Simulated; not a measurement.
# Tc of Ta2CS2 (R-3m) from its phonons

Aim: the phonon-mediated transition temperature of Ta2CS2 (R-3m) at ambient pressure, over a range of μ*. The cell shown first is a relaxed one, from steps not shown here.

Main program and level: unnamed code; DFT PBEsol, scalar-relativistic, plane waves, PAW.

**What experiment says.**

For Ta2S2C (polycrystalline powder, mixed 3R majority and 1T minority), “Successive superconducting transitions and Anderson localization effect in Ta2S2C” (2003, arxiv:cond-mat/0309561) gives, by SQUID DC magnetic susceptibility: superconducting transition temperature (upper transition Tcu, intra-grain superconductivity attributed to …) 9 ± 0.2 K.

**1. The cell after earlier relaxation steps**

It takes space group R-3m (No. 166, trigonal). The conventional cell has a = 3.250 Å, b = 3.250 Å, c = 25.933 Å, α = 90.00°, β = 90.00°, γ = 120.00°. Nearest to Ta lie 3 C at 2.22 Å and 3 S at 2.48 Å. Nearest to C lie 6 Ta at 2.22 Å. Nearest to S lie 3 Ta at 2.48 Å. Farther neighbours and most contacts between anions are not listed.

**2. Resistivity: q 3×3×3, k 9×9×9, scattering 18×18×18**

The run that gives the couplings also evaluates McMillan's and Allen and Dynes's formulas and, where asked, the Eliashberg equations, over a range of μ*.

input.yaml

```yaml
crystal:
  lattice:
    - [1.6249557208, 0.9381686228, 8.6444860837]
    - [-1.6249557208, 0.9381686228, 8.6444860837]
    - [0.0, -1.8763372457, 8.6444860837]
  atoms:
    - { symbol: Ta, position: [0.6212384652, 0.6212384652, 0.6212384652] }
    - { symbol: Ta, position: [0.3787615348, 0.3787615348, 0.3787615348] }
    - { symbol: C, position: [0.0, 0.0, 0.0] }
    - { symbol: S, position: [0.7745082403, 0.7745082403, 0.7745082403] }
    - { symbol: S, position: [0.2254917597, 0.2254917597, 0.2254917597] }
kpoints:
  mp_grid: { grid: [9, 9, 9] }
hamiltonian:
  xc: pbesol
scf:
  occupations: { method: methfessel_paxton, width: 0.2 }
output:
  eigenvalues: true
phonons:
  method: dfpt
  qmesh: [3, 3, 3]
  temperatures: { t_max: 1000, t_step: 50 }
  qpath:
    path:
      - [[0.0, 0.0, 0.0], [0.5, 0.5, 0.5]]
      - [[0.5, 0.0, 0.0], [0.0, 0.0, 0.0]]
    npoints: 6
  electrical_resistivity:
    mesh: [18, 18, 18]
    temperatures: [20.0, 50.0, 80.0, 100.0, 150.0, 200.0, 273.0, 300.0, 400.0, 500.0, 600.0, 800.0]
  superconductivity: { mesh: [18, 18, 18] }
```

Command:

```
$ dft run input.yaml --threads 16 --pin off --max-ram 61440MiB --backend cuda --events-out ev --progress --plain --runs-dir out
```

Numbers of over 12 decimals in the logs are rounded to 6 here.

The program printed:

```text
Warning: phonons: the dynamical matrix that this run interpolates holds no multipole term above the dipole-dipole one, and a site of this crystal is no centre of inversion, so its interpolated transverse optical and acoustic branches and sound speeds can stay off near Gamma, and the density of states and the thermodynamics with them. What a run solves at a wave vector of phonons.qpoints, Gamma apart, where the deck admits one, is free of this, and under fd what a larger phonons.supercell samples
Engine: dft, aarch64-unknown-linux-gnu
Pseudopotentials: kind: paw
Pseudopotential: Ta, paw, valence charge 13, recommended cutoff 420 eV (normal), Ta.paw
Pseudopotential: C, paw, valence charge 4, recommended cutoff 420 eV (normal), C.paw
Pseudopotential: S, paw, valence charge 6, recommended cutoff 420 eV (normal), S.paw
Functional definition: PBEsol
  exchange = pbesol_x
  correlation = pbesol_c
[...]
Crystal: 5 atoms, lattice volume = 79.070 Å³
Basis set: ecut = 420 eV, 1577 PW (Γ), exchange–correlation on 120×120×120 points (8 copies of the dense FFT grid, shifted against one another)
Bands: 26, of which v1, the nominal top of the filled ones, is band 21 counted from 1 (20 counted from 0)
Symmetry: 12 space group operations
k-points: 85 of 729
Non-local potential: Ta, projectors of the file, l = 0: 3, l = 1: 2, l = 2: 2, l = 3: 1
Non-local potential: C, projectors of the file, l = 0: 2, l = 1: 2, l = 2: 1
Non-local potential: S, projectors of the file, l = 0: 2, l = 1: 2, l = 2: 2
PAW form: soft (Blöchl's): semilocal exchange-correlation on the pseudo side does not see the compensation charge
PAW frozen core: Ta, regenerated for the run's functional, and the local potential with it (the file was generated under x = pbe(κ = 0.804, μ = 0.219515), c = pbe(β = 0.066725))
PAW frozen core: C, regenerated for the run's functional, and the local potential with it (the file was generated under x = pbe(κ = 0.804, μ = 0.219515), c = pbe(β = 0.066725))
PAW frozen core: S, regenerated for the run's functional, and the local potential with it (the file was generated under x = pbe(κ = 0.804, μ = 0.219515), c = pbe(β = 0.066725))
PAW one-centre angular grid: Ta, 590 points (default); XC on 64 Gauss nodes
PAW one-centre angular grid: C, 110 points (default); XC on 64 Gauss nodes
PAW one-centre angular grid: S, 110 points (default); XC on 64 Gauss nodes
Initial density: superposition of atomic densities (neutral atoms: chi_scale 0, normalization atom), corrected by the library's trained network
Initial wavefunctions: pseudopotential atomic-orbital guess
[...]
Functional: x = pbesol(κ = 0.804, μ = 0.123457), c = pbesol(β = 0.046)
SCF iter   1: F=—  HF=-21634.576636 eV  |F-HF|=—  |Δ(HF+E_count)|=         —  Δρ=9.56e-3  dr2=3.58e-1  ethr=1.77e-3  ⟨swp⟩=5.5  Hψ=10285  notcnv=0
preconditioner: auto → LDOS  [metal: Δε(μ)=0.022 eV  Ē_g=8.078 eV  σ=0.200 eV  W_gap=0.09  n_scr=24 (ndim 8)  ℏωp=21.3 eV  f_vac=0.015  D(μ)=1.60/eV (n_scr^D=4)  β→1.0]
SCF iter   2: F=—  HF=-21634.546448 eV  |F-HF|=—  |Δ(HF+E_count)|=   3.02e-2  S|Δr|=    0.00e0  Δρ=5.53e-3  dr2=6.88e-2  ethr=8.52e-4  ⟨swp⟩=2.0  Hψ=3182  notcnv=0
[...]
SCF iter   9: F=-21634.534257 eV  HF=-21634.534257 eV  |F-HF|=3.64e-12  |Δ(HF+E_count)|=  2.91e-11  S|Δr|=    0.00e0  Δρ=7.17e-8  dr2=3.40e-12  ethr=1.00e-12  ⟨swp⟩=8.5  Hψ=17932  notcnv=0
SCF 1 converged in 9 iterations: F = -21634.534257 eV  dr2 = 3.40e-12
  greatest PAW one-centre occupation: 1.000 electrons in one spin orbital (limit 2), on the Ta atom at site 1 (counted from 0), in its partial waves of l = 0
[...]
iter 1 solved again at ethr=2.46e-7 eV; its pass at ethr=3.10e-3 eV (dr2=1.03e-4 eV) is discarded
SCF iter   1: F=—  HF=-21634.534198 eV  |F-HF|=—  |Δ(HF+E_count)|=         —  Δρ=1.24e-6  dr2=1.11e-9  ethr=2.46e-7  ⟨swp⟩=4.1  Hψ=16956  notcnv=0
eigensolver tolerance schedule: the retry pair's looser diagonalisation over-reported the residual by 93105.99 of it (diagonalisation noise at an unbounded share of the residual, at the tolerance the schedule requests for it); recorded, not acted on — ethr = c·dr2/N_el stays at c = 1.0e-1
[...]
SCF 2 converged in 7 iterations: F = -21634.534257 eV  dr2 = 1.85e-12
[...]
SCF 3 converged in 9 iterations: F = -21634.534257 eV  dr2 = 3.21e-12
[...]
SCF converged after 9 iterations
[...]
zero-point energy: 0.276555 eV/cell   skipped modes (ω ≤ 0): 3   left out of the sums: 1.45e-5 of the cell's modes: C_V's classical limit lies that fraction below 3 k_B per atom; for a crystal, a wire or a layer, F and S can be off by more, and a phonons.interpolated_qmesh denser along its periods is the remedy for the sampling
--- Electrical resistivity: potentials and phonons of a 3×3×3 supercell ---
  scattering by harmonic phonons alone, with no dipole-dipole term; scattering by other electrons, impurities, surfaces and spin disorder is left out, and so is spin–orbit coupling
  the resistivity is that of a variational response, whose dependence on the energy is improved iteratively
  at the Fermi level of each mesh (of a tensor a third of its trace):
           mesh   spin    states/(eV spin)  plasma energy (eV)         λ      λ_tr    ħω_log (meV)
       18×18×18                     0.6183              4.0714    0.6078    0.7800          15.069
          9×9×9                     0.5205              3.4419    0.4986    0.5991          15.251
  resistivity on the deck's mesh, µΩ·cm:
     T (K)       trace/3  mesh converged            xx            yy            zz    lowest order   relaxation time
     20.00     5.2226e-1              no     1.1945e-1     1.1945e-1      1.3279e0       9.0429e-1         5.3328e-1
     50.00      8.3234e0              no      2.7058e0      2.7058e0      1.9559e1        9.7251e0          7.8869e0
     80.00      2.0562e1              no      6.9821e0      6.9821e0      4.7722e1        2.1970e1          1.9259e1
    100.00      2.9053e1              no      9.9098e0      9.9098e0      6.7341e1        3.0422e1          2.7189e1
    150.00      5.0310e1              no      1.7159e1      1.7159e1      1.1661e2        5.1837e1          4.7127e1
    200.00      7.1727e1              no      2.4436e1      2.4436e1      1.6631e2        7.3688e1          6.7263e1
    273.00      1.0309e2              no      3.5171e1      3.5171e1      2.3893e2        1.0607e2          9.6765e1
    300.00      1.1459e2              no      3.9155e1      3.9155e1      2.6547e2        1.1809e2          1.0758e2
    400.00      1.5623e2              no      5.3864e1      5.3864e1      3.6096e2        1.6224e2          1.4667e2
    500.00      1.9604e2              no      6.8421e1      6.8421e1      4.5128e2        2.0544e2          1.8396e2
    600.00      2.3403e2              no      8.2790e1      8.2790e1      5.3651e2        2.4745e2          2.1945e2
    800.00      3.0560e2              no      1.1100e2      1.1100e2      6.9479e2        3.2786e2          2.8608e2
  mean free path at 20 K (of a tensor a third of its trace): 1808 nm by what each carries, 1093 by the Fermi surface alone
  mean free path at 50 K (of a tensor a third of its trace): 65.6 nm by what each carries, 55.7 by the Fermi surface alone
  mean free path at 80 K (of a tensor a third of its trace): 22.5 nm by what each carries, 22.1 by the Fermi surface alone
  mean free path at 100 K (of a tensor a third of its trace): 15.4 nm by what each carries, 15.6 by the Fermi surface alone
  mean free path at 150 K (of a tensor a third of its trace): 8.76 nm by what each carries, 9.01 by the Fermi surface alone
  mean free path at 200 K (of a tensor a third of its trace): 6.16 nm by what each carries, 6.32 by the Fermi surface alone
  mean free path at 273 K (of a tensor a third of its trace): 4.31 nm by what each carries, 4.39 by the Fermi surface alone
  mean free path at 300 K (of a tensor a third of its trace): 3.89 nm by what each carries, 3.95 by the Fermi surface alone
  mean free path at 400 K (of a tensor a third of its trace): 2.88 nm by what each carries, 2.89 by the Fermi surface alone
  mean free path at 500 K (of a tensor a third of its trace): 2.32 nm by what each carries, 2.29 by the Fermi surface alone
  mean free path at 600 K (of a tensor a third of its trace): 1.95 nm by what each carries, 1.90 by the Fermi surface alone
  mean free path at 800 K (of a tensor a third of its trace): 1.51 nm by what each carries, 1.44 by the Fermi surface alone
  the resistivity times a path that all electrons share, by the Fermi surface of the deck's mesh alone (a third of the trace): 5.117e-15 Ω·m²
  not converged in the mesh (λ; λ_tr; the resistivity at 20 K by 37.15 %; the resistivity at 50 K by 28.67 %; the resistivity at 80 K by 26.62 %; the resistivity at 100 K by 26.20 %; the resistivity at 150 K by 25.77 %; the resistivity at 200 K by 25.50 %; the resistivity at 273 K by 25.10 %; the resistivity at 300 K by 24.92 %; the resistivity at 400 K by 24.08 %; the resistivity at 500 K by 22.94 %; the resistivity [...]
  vibrations of 27 cells: unjudged by the run; compare a larger repeat
  the changes of the potential over all sites missed a rigid shift's by 0.00 % (the site terms' by 0.00 %)
--- Superconductivity: potentials and phonons of a 3×3×3 supercell ---
           mesh         λ    ħω_log (meV)  μ* declared at (meV)
       18×18×18    0.6078          15.069               29.484
          9×9×9    0.4986          15.251               29.328
  λ by the species' shares of the modes' patterns: Ta 0.4694, C 0.0631, S 0.0753
  with the Fermi level up to 80.1 meV (the hardest mode) off, states and modes as they are: density of states 0.4877 to 0.7612 /eV of one spin and cell, λ 0.4918 to 0.7295
  transition temperature on the deck's mesh (K), isotropic and anisotropic, restricted to the Fermi surface (FSR) and over the full bandwidth (FBW), and the last with the density of states resolved in a narrower window:
        μ*   McMillan   Allen–Dynes      iso. FSR      iso. FBW    aniso. FSR    aniso. FBW  narrow window
      0.08      5.062         5.261         4.475         4.489         4.594         4.586          4.586
      0.10      4.158         4.305         3.565         3.576         3.689         3.681          3.682
      0.12      3.333         3.439         2.789         2.799         2.915         2.910          2.911
      0.13      2.952         3.042         2.448         2.459         2.574         2.571          2.573
      0.14      2.594         2.669         2.137         2.148         2.263         2.262          2.264
      0.16      1.948         2.000         1.600         1.613         1.724         1.727          1.730
      0.20      0.953         0.975         0.827         0.842         0.939         0.948          0.951
  isotope coefficients −∂ln Tc/∂ln M under μ* = 0.13, the force constants as they are, of the isotropic transitions restricted to the Fermi surface and over the full bandwidth: Ta 0.426 and 0.428, C -0.042 and -0.043, S 0.003 and 0.003
  gaps at the Fermi level over the full bandwidth under μ* = 0.1, 0.920 K: 0.302 to 0.673 meV
  gaps at the Fermi level over the full bandwidth under μ* = 0.13, 0.643 K: 0.182 to 0.482 meV
  gaps at the Fermi level over the full bandwidth under μ* = 0.16, 0.432 K: 0.102 to 0.334 meV
  not converged in the mesh (λ, the transition temperature): between neighbouring meshes, the two finest first, λ moves by 17.97 % and the anisotropic transition temperature over the full bandwidth at μ* = 0.13 by 54.85 %; converged means that the two finest part by at most 2.00 % and 5.00 %
  vibrations of 27 cells: unjudged by the run; compare a larger repeat
  the changes of the potential over all sites missed a rigid shift's by 0.00 % (the site terms' by 0.00 %)
```

Elapsed: 1.7 min, on 1 × NVIDIA GB200 with 16 threads of Arm Neoverse V2, shared host; peak memory 5.6 GiB; 15 min of CPU time.

Numbers from this step:

* volume per atom: 15.81 Å³/atom
* metallic on mesh: yes
* gap on the k-mesh: 0 eV
* zero-point energy: 0.2766 eV/cell
* share of imaginary modes in the plain interpolation between solved wavevectors: 0
* highest frequency, solved or plainly interpolated: 646.1 cm⁻¹
* Debye temperature (second moment): 649 K
* resistivity at 300 K: 114.6 μΩ cm, mean of the axes
* coupling constant λ: 0.6078
* density of states at the Fermi level: 0.6183 states/eV a spin and cell
* log mean phonon energy ħω_log: 15.07 meV
* transport coupling constant λ_tr: 0.8534, 0.8534, 0.6333 (xx, yy, zz)
* Drude plasma energy: 4.855, 4.855, 1.606 eV (xx, yy, zz)
* resistivity times mean free path: 13.94, 13.94, 125.7 × 10⁻¹⁶ Ω m² (xx, yy, zz)
* second-moment phonon energy ħω₂: 29.48 meV

Transition temperatures:

```
  μ*  McMillan Tc (K)  Allen–Dynes Tc (K)  isotropic Fermi-surface Tc (K)  isotropic full bandwidth Tc (K)  anisotropic Fermi-surface Tc (K)  anisotropic full bandwidth Tc (K)  anisotropic narrow window Tc (K)
0.08             5.06                5.26                            4.47                             4.49                              4.59                               4.59                              4.59
 0.1             4.16                 4.3                            3.57                             3.58                              3.69                               3.68                              3.68
0.12             3.33                3.44                            2.79                              2.8                              2.91                               2.91                              2.91
0.13             2.95                3.04                            2.45                             2.46                              2.57                               2.57                              2.57
0.14             2.59                2.67                            2.14                             2.15                              2.26                               2.26                              2.26
0.16             1.95                   2                             1.6                             1.61                              1.72                               1.73                              1.73
 0.2            0.953               0.975                           0.827                            0.842                             0.939                              0.948                             0.951
```

The Eliashberg function α²F has structure finer than the step of the table below, so its rows give means over 2 meV, whole bins alone (the curve runs from 0.313 to 79.8 meV). Peaks (meV: height): α²F 13.5: 0.475, 19.1: 0.364, 34.1: 0.117, 42.9: 0.110, 72.9: 0.789, 79.2: 0.823; α²F tr 13.5: 0.703, 19.1: 0.593, 42.9: 0.125, 72.9: 0.829, 79.2: 0.974.

The Eliashberg function α²F by phonon energy; means over each step:

```
phonon energy (meV)      α²F   α²F tr
                  2  0.00133  0.00111
                  4  0.00486  0.00483
                  6    0.116    0.143
                  8    0.144    0.192
                 10    0.120    0.175
                 12    0.200    0.303
                 14    0.346    0.487
                 16    0.180    0.209
                 18   0.0836    0.127
                 20    0.231    0.341
                 22   0.0192   0.0162
                 24        0        0
                 26        0        0
                 28  0.00830  0.00476
                 30   0.0782   0.0555
                 32    0.100   0.0682
                 34   0.0986   0.0788
                 36   0.0596   0.0468
                 38   0.0561   0.0449
                 40   0.0360   0.0340
                 42   0.0563   0.0643
                 44   0.0557   0.0622
                 46   0.0201   0.0221
                 48  0.00331  0.00218
                 50        0        0
                 52        0        0
                 54        0        0
                 56        0        0
                 58        0        0
                 60        0        0
                 62        0        0
                 64        0        0
                 66        0        0
                 68        0        0
                 70        0        0
                 72    0.191    0.199
                 74    0.206    0.242
                 76   0.0368   0.0395
                 78    0.416    0.479
```

(Part 1 of 2 ends here.)

[Logs are printed without paths, hosts, clocks, repeated set-up lines and the standing remarks that a program may print on its own settings, such as how far it seeks lower states.]

[Hosts, paths, dates, database ids (printed as entryN), source tags and the programs' standing remarks are cut or masked in the printed files.]
